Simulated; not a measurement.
# Charge state 0 of K_Al in Al2O3 (R-3c), part 2 of 2

Wanted: the geometry of K_Al at charge 0 in Al2O3 (R-3c), and the states that it brings. We take a cell of 80 host atoms with 1 Al taken out and 1 K put in.

Plane-wave PAW DFT, PBEsol; relaxation and single points of a defect supercell.

So far: The starting structure; Relaxing the atoms, PBEsol.

### 3. Single point

Level of this step: plane-wave PAW DFT, PBEsol; single point of a neutral defect supercell on the structure relaxed with PBEsol; PAW set soft_1.

The relaxed structure is kept and the sampling changed to a 2×2×2 shifted mesh. This run also reports how far each state near the gap is spread, and the spin density at the nuclei.

The sampling is now a 2×2×2 shifted mesh.

Input file q0_M2.point/input.yaml:

```yaml
crystal:
  checkpoint: "../q0_M2.relax.run"
  host: checkpoint
basis:
  ecutwfc: 420
  xc_grid: 2
hamiltonian:
  xc: pbesol
  pseudopotentials: { kind: paw, paw: { folder: soft_1 }, xc_functional: pbe }
kpoints:
  mp_grid: { grid: [2, 2, 2], shift: [0.5, 0.5, 0.5] }
magnetization:
  spin_polarized: true
  initial_magnetization: 2
  spin_locking: { lock_magnetization: hard }
scf:
  occupations: { method: fermi_dirac, width: 0.01 }
  max_iter: 60
output:
  forces: true
  eigenvalues: true
  charged_corrections:
    epsilon: [3.29, 3.29, 3.26]
    static_epsilon: [9.66, 9.66, 11.75]
    defect_position: [0.426023, 0.426023, 0.426023]
  eigenstates: { localisation: true }
  populations: true
  efg: {}
  band_densities: [{ bands: [v1, v1] }, { bands: [c1, c1] }]
  write_density: true
  write_potential: true
  volumetric_format: npy
checkpoint:
  read: "../q0_M2.relax.run"
  write: "../q0_M2.point.run"
  compress: false
  write_wavefunctions: false
  write_every: 100000
```

On the command line:

```bash
dft run input.yaml --threads 4 --pin off --max-ram 7536MiB --backend cpu --events-out ev --progress --plain --runs-dir out
```

Numbers of over 12 decimals in the logs are rounded to 6 here.

Log:

```text
[...]
crystal.checkpoint: the structure is that of <dir>, a `relax` run, at its step 9: its result, under pbesol at a charge of 0 e; 80 atoms read, 0 with a starting moment; crystal.structure_sha256 for this input is
[...]
Crystal: 80 atoms, lattice volume = 684.717 Å³
Basis set: ecut = 420 eV, 13355 PW (Γ), exchange–correlation on 144×144×144 points (8 copies of the dense FFT grid, shifted against one another)
Bands: 276, of which v1, the nominal top of the filled ones, is band 195 counted from 1 (194 counted from 0)
Symmetry: 1 space group operations
[...]
k-points: 4 of 8 (time reversal used)
[...]
Stability of the state it starts from, as read at its close in the collinear treatment: not read negative (Ritz values of 1 − χ₀K, real part plus size of imaginary part, from 1.0 to 1.6, by its mixing steps under no symmetry); [...]
Starting moments: Σ|m| = 2 μB on 80 of 80 sites; this step starts from the density that it was given
[...]
iter 1 solved again at ethr=2.02e-6 eV; its pass at ethr=3.10e-3 eV (dr2=7.87e-3 eV) is discarded
[...]
SCF iter  10: F=-44811.630384 eV  HF=-44811.630384 eV  |F-HF|=6.69e-10  |Δ(HF+E_count)|=   1.34e-8  Δρ=7.90e-7 (↑6.89e-7 ↓7.90e-7)  dr2=8.47e-9  dr2_m=1.33e-9  M=2.000 μB ∫|m|=2.137 μB  ethr=2.56e-11  ⟨swp⟩=5.5  Hψ=10265  notcnv=0
SCF 1 converged in 10 iterations: F = -44811.630384 eV  dr2 = 8.47e-9
[...]
SCF converged after 10 iterations
[...]
Magnetization: 2.0000 μB (196.0000 up, 194.0000 down)
Absolute magnetization: 2.1383 μB (∫|ρ↑−ρ↓|, with the PAW one-centre terms)
[...]
Per-site moments (μB) at R_I (Å): [(-0.00030461, 0.781973), (0.070224, 0.890037), (-4.872551559909914e-5, 0.766432), [... 77 left out ...]
Free energy (F): -44811.630384 eV
[...]
Internal energy: -44811.630307 eV  (E = F + TS)
E sigma→0 (E₀):  -44811.630346 eV
Entropy (-TS):   -0.000078 eV (-0.001 meV/atom)
Fermi energy:    8.090708 (↑ 10.943393, ↓ 8.090708) eV
[...]
--- Forces (eV/Å), atoms counted from 1 ---
  atom   1  Al     0.00144502     0.00013322     0.03574120
  atom   2  K      0.00164704     0.00079716    -0.13566148
  [... 15 atoms left out ...]
  atom  18  O     -0.02178528    -0.02884320    -0.03446690
  [... 1 atom left out ...]
  atom  20  O     -0.09247791    -0.03293354     0.04044615
  [... 4 atoms left out ...]
  atom  25  O     -0.01285970     0.03421607    -0.03344435
  atom  26  O      0.01926310     0.09774605     0.04086082
  [... 6 atoms left out ...]
  atom  33  Al    -0.00414499     0.00195095     0.02026221
  [... 13 atoms left out ...]
  atom  47  O      0.03481295    -0.00467847    -0.03415307
  [... 1 atom left out ...]
  atom  49  O      0.06677808    -0.06295372     0.04079423
  [... 13 atoms left out ...]
  atom  63  Al     0.00567405     0.00208422     0.01892630
  [... 17 atoms left out ...]
  max |Σ_I F_I| component: 2.68e-5 eV/Å
--- PAW observables at the nuclei: V_zz in 10²¹ V/m², potentials from the cell's mean, atoms counted from 1 ---
  atom   1  Al V_zz =    +0.311691   η = 0.0024   by run symmetry: allowed
            electrostatic potential = -1232.026448 V   contact ρ = 10081.456994 e/Å³   contact ρ_s (e/Å³): all electrons -0.015764, valence -0.016131
  atom   2  K  V_zz =    +0.212877   η = 0.0586   by run symmetry: allowed
[...]
atom  18  O  V_zz =    -4.464663   η = 0.7284   by run symmetry: allowed
[...]
atom  20  O  V_zz =    +4.683889   η = 0.7306   by run symmetry: allowed
[...]
atom  25  O  V_zz =    -4.466507   η = 0.7273   by run symmetry: allowed
[...]
atom  26  O  V_zz =    +4.678450   η = 0.7313   by run symmetry: allowed
[...]
atom  33  Al V_zz =    +1.020906   η = 0.4168   by run symmetry: allowed
[...]
atom  47  O  V_zz =    -4.462564   η = 0.7284   by run symmetry: allowed
[...]
atom  49  O  V_zz =    +4.709697   η = 0.7270   by run symmetry: allowed
[...]
atom  63  Al V_zz =    +1.019204   η = 0.4197   by run symmetry: allowed
[...]
--- Band table (eV; the first three rows and the last of 8) ---
[...]
[... further k-points left out ...]
--- Löwdin populations: 80 sites ---
  site symbol       q [e]    m [muB]
     0     Al      1.7704    -0.0021
     1      K      8.0067     0.0591
  [... 15 atoms left out ...]
    17      O      6.8131     0.0414
  [... 1 atom left out ...]
    19      O      6.6924     0.3589
  [... 4 atoms left out ...]
    24      O      6.8131     0.0413
    25      O      6.6925     0.3586
  [... 6 atoms left out ...]
    32     Al      1.7528    -0.0076
  [... 13 atoms left out ...]
    46      O      6.8131     0.0414
  [... 1 atom left out ...]
    48      O      6.6919     0.3597
  [... 13 atoms left out ...]
    62     Al      1.7528    -0.0076
  [... 17 atoms left out ...]
  spilling = 0.007966 (of n_electrons = 390.000000)
--- Band densities, each state counted as filled ---
  window                                       electrons  max residual (eV)  cut levels
  bands: [v1, v1]                    1.000000 + 1.000000             2.4e-5           0
  bands: [c1, c1]                    1.000000 + 1.000000             2.4e-5           0
```

Elapsed: 3.1 min, on 4 threads of Arm Neoverse V1, shared host; peak memory 4 GiB.

The column dr2 measures how far the density is from self-consistency, as an energy; F and HF (Harris–Foulkes) agree once it is small.

Under PBEsol at a 2×2×2 shifted mesh the largest force component on this structure is 0.14 eV/Å, so it isn't at rest in these settings.

From eigenstates.tsv, first k-point; energies on the run's zero. The participation number counts the atoms that a state is spread over, of 80; bands count from 0.

| spin | band | energy (eV) | occupation | participation | largest share on | share |
| --- | --- | --- | --- | --- | --- | --- |
| down | 188 | 7.447 | 1.00 | 45.9 | O6 | 0.04 |
| down | 189 | 7.484 | 1.00 | 33.8 | O6 | 0.07 |
| down | 190 | 7.587 | 1.00 | 16.8 | O26 | 0.13 |
| down | 191 | 7.769 | 1.00 | 10.6 | O25 | 0.17 |
| down | 192 | 7.834 | 1.00 | 9.8 | O25 | 0.18 |
| down | 193 | 7.881 | 1.00 | 11.6 | O18 | 0.16 |
| down | 194 | 8.376 | 0.00 | 9.1 | O26 | 0.17 |
| down | 195 | 8.400 | 0.00 | 9.6 | O49 | 0.16 |
| down | 196 | 14.046 | 0.00 | 77.0 | O38 | 0.02 |
| down | 197 | 15.509 | 0.00 | 77.3 | O16 | 0.02 |
| down | 198 | 16.434 | 0.00 | 63.5 | O38 | 0.03 |
| up | 190 | 7.411 | 1.00 | 37.5 | O6 | 0.06 |
| up | 191 | 7.557 | 1.00 | 37.1 | O76 | 0.05 |
| up | 192 | 7.574 | 1.00 | 19.8 | O49 | 0.09 |
| up | 193 | 7.758 | 1.00 | 9.2 | O25 | 0.18 |
| up | 194 | 7.848 | 1.00 | 12.1 | O25 | 0.16 |
| up | 195 | 7.856 | 1.00 | 13.9 | O18 | 0.14 |
| up | 196 | 14.027 | 0.00 | 77.1 | O38 | 0.02 |
| up | 197 | 15.491 | 0.00 | 77.3 | O16 | 0.02 |
| up | 198 | 16.422 | 0.00 | 63.4 | O38 | 0.03 |
| up | 199 | 16.575 | 0.00 | 51.5 | K2 | 0.06 |
| up | 200 | 16.578 | 0.00 | 50.7 | K2 | 0.05 |

Under PBEsol at the first k-point of a 2×2×2 shifted mesh, the highest filled state is spin down, spread over 12 of 80 atoms, and the lowest empty one, 0.49 eV above it, is spin down, spread over 9 of 80 atoms.

Löwdin populations of the atoms near the centre, and their excess over far atoms of the same element, which can also hold differences between inequivalent host sites (the log counts sites from 0):

```
atom  distance from the centre (Å)  electrons  excess
  K2                          0.52      8.007       -
 O47                          2.10      6.813   0.040
 O25                          2.10      6.813   0.040
 O18                          2.10      6.813   0.040
 O26                          2.29      6.692  -0.081
 O49                          2.30      6.692  -0.081
 O20                          2.30      6.692  -0.081
 Al1                          2.51      1.770   0.028
```

The largest moments in the atoms' spheres: O49 0.29, O20 0.29, O26 0.29, O80 0.18, O76 0.18, O79 0.18 μB.

Isotropic hyperfine couplings from the contact spin densities (Fermi contact term with core polarisation, no dipolar part), the largest:

```csv
atom,isotope,distance from the centre (Å),contact spin density (e/Å³),A (MHz)
Al71,27Al,5.78,-0.159,-13.8
O49,17O,2.30,0.191,-8.6
O20,17O,2.30,0.190,-8.5
O26,17O,2.29,0.189,-8.5
Al54,27Al,3.56,-0.0762,-6.6
Al34,27Al,3.56,-0.0761,-6.6
Al64,27Al,3.55,-0.0760,-6.6
O80,17O,4.26,0.145,-6.5
O76,17O,4.26,0.145,-6.5
O79,17O,4.25,0.144,-6.5
```

Spin density in the ac plane at fractional y = 0.426, through the centre, with atoms of K and O and Al within 0.45 Å of it.

Ten even steps from '_' (0.00 e/Å³) to '@' (0.17 e/Å³), each cell a mean:
```
__________________________________________________________
__________________________________________________________
__________________________________________________________
__________________________________________________________
________....______________________________________________
________..==--____________________________________________
__________==++..__________________________________________
____________..**@@--______________________________________
______________--@@**::____________________________________
________________::::..____________________________________
__________________________________________________________
______________________..::..______________________________
______________________..::::..____________________________
__________________________..--..__________________________
____________________________::::__________________________
__________________________________________________________
__________________________________________________________
__________________________________________________________
______________________________..__________________________
____________________________....__________________________
______________________________..__________________________
__________________________________________________________
__________________________________________________________
__________________________________________________________
```
Columns run along a (10.3 Å), rows up along c (10.3 Å). Atoms in or near the plane, at fractional coordinates: K at (0.45, 0.45), O at (0.03, 0.22), O at (0.28, 0.13), Al at (0.42, 0.93), O at (0.02, 0.72), O at (0.23, 0.67), Al at (0.93, 0.43), O at (0.53, 0.21), O at (0.78, 0.13), Al at (0.92, 0.93), O at (0.52, 0.72), O at (0.78, 0.62).

Valence density in the ac plane at fractional y = 0.426, through the centre, with atoms of K and O and Al within 0.45 Å of it. It is the smooth field of the valence electrons, not physical close to the nuclei.

Ten even steps from '0' (0.0 e/Å³) to '9' (4.3 e/Å³), each cell a mean:
```
00000000000000000000000000000
00000011100000000000011000000
00000001100000000000011100000
00000000000000000000001100000
00000000000001000000000000011
21000121000012310000000000123
84100266300014852000022100026
65200158620002684100136520003
12100013320000132100027951000
00000000000000000000002552000
00000000001210000000000111000
00000000001565200000000000000
00000000001589620000000000000
00000011000268841000111000000
00000001100014531000011100000
00000000000000110000001100000
00000000000000000000000000011
31000000000012210000000000023
84100012210013652000122100025
66200025741002685100137620002
12200014882000133200027951000
00000001353100001100002542000
00000000011100000000000111000
00000000000000000000000000000
```
Columns run along a (10.3 Å), rows up along c (10.3 Å). Atoms in or near the plane, at fractional coordinates: K at (0.45, 0.45), O at (0.03, 0.22), O at (0.28, 0.13), Al at (0.42, 0.93), O at (0.02, 0.72), O at (0.23, 0.67), Al at (0.93, 0.43), O at (0.53, 0.21), O at (0.78, 0.13), Al at (0.92, 0.93), O at (0.52, 0.72), O at (0.78, 0.62).

Electrostatic potential energy in the ac plane at fractional y = 0.426, through the centre, with atoms of K and O and Al within 0.45 Å of it. With pseudopotentials it is smooth inside the atoms' cores, unlike the true potential.

Values in eV, 13 rows by 16 columns, each cell a mean:
```
  7  13  13  11   9  -2   8   2   6  13  13  11   9  -2   8   1
 -2  11  11   7   5   6   0   1  -2  11  11   7   5   6   0   2
  5  11  11   5  -3   3   9   4   6  11  12   6  -4   2   8   2
-15   8  10 -14 -10   5   9 -11 -14   8  12   8  -3   2   9 -10
 -3   4   9   4 -10   7  11   9  -7   3   9   7 -21 -11  11  11
 13  12  10  11  11   7   1   7  12  11  10  10   6  -4   7  12
 11  14  13  12  12   5 -21 -21   0  12  12  11   9  -3   0   1
  0  12  13   9   9  11  -4 -22 -17   7  12   9   7   3   4   8
 -1  10  12   5  -2   5  11   7   3   9  11   6   1   6   4  -2
 -2  11  13  10   0  -2   8   3   5  12  12   9   0  -1   8  -4
-19   1  11   6 -16  -1  10   0 -21   1  11   6 -17  -1  10   2
 11   9   9  10  -6 -12  11  13   8   6   8  10  -7 -13  10  13
 13  13  12  11   9   0   0   8  13  13  12  11   9   0   1   8
```
Columns run along a (10.3 Å; values clipped at the 3rd and 97th percentile), rows up along c (10.3 Å). Atoms in or near the plane, at fractional coordinates: K at (0.45, 0.45), O at (0.03, 0.22), O at (0.28, 0.13), Al at (0.42, 0.93), O at (0.02, 0.72), O at (0.23, 0.67), Al at (0.93, 0.43), O at (0.53, 0.21), O at (0.78, 0.13), Al at (0.92, 0.93), O at (0.52, 0.72), O at (0.78, 0.62).

From the caveats of place-levels on the PBEsol run of this state at a 2×2×2 shifted mesh, each cut to its opening words:

- charge 0 (2 μB): its alignment with the host at atomic sites is doubtful: the mean over the far sites moves by -0.0846 eV from their farther parts to their nearer, more than [...]
- charge 0 (2 μB): its displacements don't fall off away from the defect: farther atoms stand 0.027 Å off the host's places

### 4. Results

```yaml
charge: 0
total_moment: 2.00 μB, locked in the input
energy_gained_in_the_first_finished_relaxation_of_this_state_as_set_up: 7.05 eV, from the randomly displaced start
largest_displacement_from_the_ideal_sites: 0.52 Å
neighbours_of_k2: O 2.16, O 2.16, O 2.16, O 2.48, O 2.48, O 2.48 Å
move_of_k2_off_its_site: 0.52 Å
highest_filled_state_at_the_first_k_point: spin down, spread over 12 of 80 atoms
lowest_empty_state_at_the_first_k_point: 0.49 eV above it, spin down, spread over 9 of 80 atoms
largest_moment_in_an_atom_s_sphere: 0.29 μB on O49; 2 others come within a tenth of that
largest_contact_hyperfine_coupling: -13.8 MHz (27Al, Al71)
```

In words: At charge 0 the cell relaxes by 7.05 eV from its start (a figure that depends in part on that start) in its first finished relaxation; after the last one (PBEsol) atoms stand up to 0.52 Å from the ideal sites; at the first k-point the highest filled state is spread over 12 of 80 atoms and the lowest empty one lies 0.49 eV above it. place-levels (PBEsol) holds charge 0 at 2 μB (lowest) and 0 μB (0.18 eV over the lowest), and puts (+1/0) at 0.21 eV and (0/−1) at 0.96 eV above the valence top, with a gap of 6.04 eV. The energy fell by 7.054 eV from the randomly displaced start; against the sites as typed, K2 ends farthest off, by 0.52 Å, once the mean shift is taken out. Limits: PBEsol makes the gap too small and tends to spread out bound carriers; force components of up to 0.14 eV/Å remain in a run at the final settings.

[Logs are printed without paths, hosts, clocks, repeated set-up lines and the standing remarks that a program may print on its own settings, such as how far it seeks lower states.]

[Hosts, paths, dates, database ids (printed as entryN), source tags and the programs' standing remarks are cut or masked in the printed files.]

[A defect's name tells the site on which it was built; relaxed atoms can leave that site.]

[For some hosts the program warned that the k-mesh of the response run may be too coarse for force constants and the static dielectric constant; such warnings are not shown here.]
